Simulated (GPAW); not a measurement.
# BaF2 (Fm-3m): refractive index against wavelength

The refractive index of BaF2 (Fm-3m) below the direct gap (6.87 eV on the mesh) is read from one computed spectrum, n = √(Re ε).

The structure is cubic, space group Fm-3m (No. 225). The conventional cell has a = 6.200 Å, b = 6.200 Å, c = 6.200 Å, α = 90.00°, β = 90.00°, γ = 90.00°. Around Ba on site a lie 8 F at 2.68 Å. F on site c is surrounded by 4 Ba at 2.68 Å.

Method: GPAW 26.7.0, PBE, RPA, k-mesh 8×8×8, local fields up to 50 eV, Lorentzian half width 0.12 eV.

Launch of the response step: `OMP_NUM_THREADS=1 python df.py`. The run took 2.2 min, its band step included, on 1 thread of Arm Neoverse N1, with other jobs on the host.

| wavelength (nm) | photon energy E (eV) | n |
| --- | --- | --- |
| 633 | 1.959 | 1.5112 |
| 532 | 2.331 | 1.5160 |
| 450 | 2.755 | 1.5228 |
| 405 | 3.061 | 1.5285 |
| 365 | 3.397 | 1.5358 |
| 308 | 4.025 | ? |
| 266 | 4.661 | 1.5754 |

In the single-oscillator model n² − 1 = E₀E_d/(E₀² − E²), so 1/(n² − 1) = E₀/E_d − E²/(E₀E_d) is linear in E².

Working, on the rows shown:

| x = E² (eV²) | y = 1/(n² − 1) |
| --- | --- |
| 3.83641 | 0.778983 |
| 5.43137 | 0.770264 |
| 7.59115 | 0.758196 |
| 9.37179 | 0.748328 |
| 11.5384 | 0.736008 |
| 21.7255 | 0.674816 |

Means: x̄ = 9.9158, ȳ = 0.74443. Σ(x − x̄)(y − ȳ) = -1.196, Σ(x − x̄)² = 204.9. Slope = -1.196 / 204.9 = -0.005837; intercept = ȳ − slope · x̄ = 0.80231. Turned back into n, the line misses the rows shown by at most 0.00063.

Task: Fill in the last column of the withheld row.

Result: At x = 16.204 the line gives y = 0.70773, that is 1.5534. The run gave 1.5528, so the interpolation is off by 0.00058, 0.9 % of the range in the table.

Refitted with all rows, the slope is -0.005817 and the intercept 0.80222. These give E₀ = √(intercept/−slope) = 11.74 eV and E_d = E₀/intercept = 14.6 eV; E₀ is 1.7 times the direct gap. The electronic limit at long wavelengths, without lattice vibrations, is n = √(1 + 1/intercept) = 1.499. Excitons are left out; PBE gaps are as a rule too small. The values come from a sum over the points of one k-mesh and carry its error, which grows as the direct gap shrinks. This version of GPAW has incomplete matrix elements in the optical limit, which can lower ε − 1 by up to a tenth where first-row anions or d states rule. Spin-orbit coupling is left out.
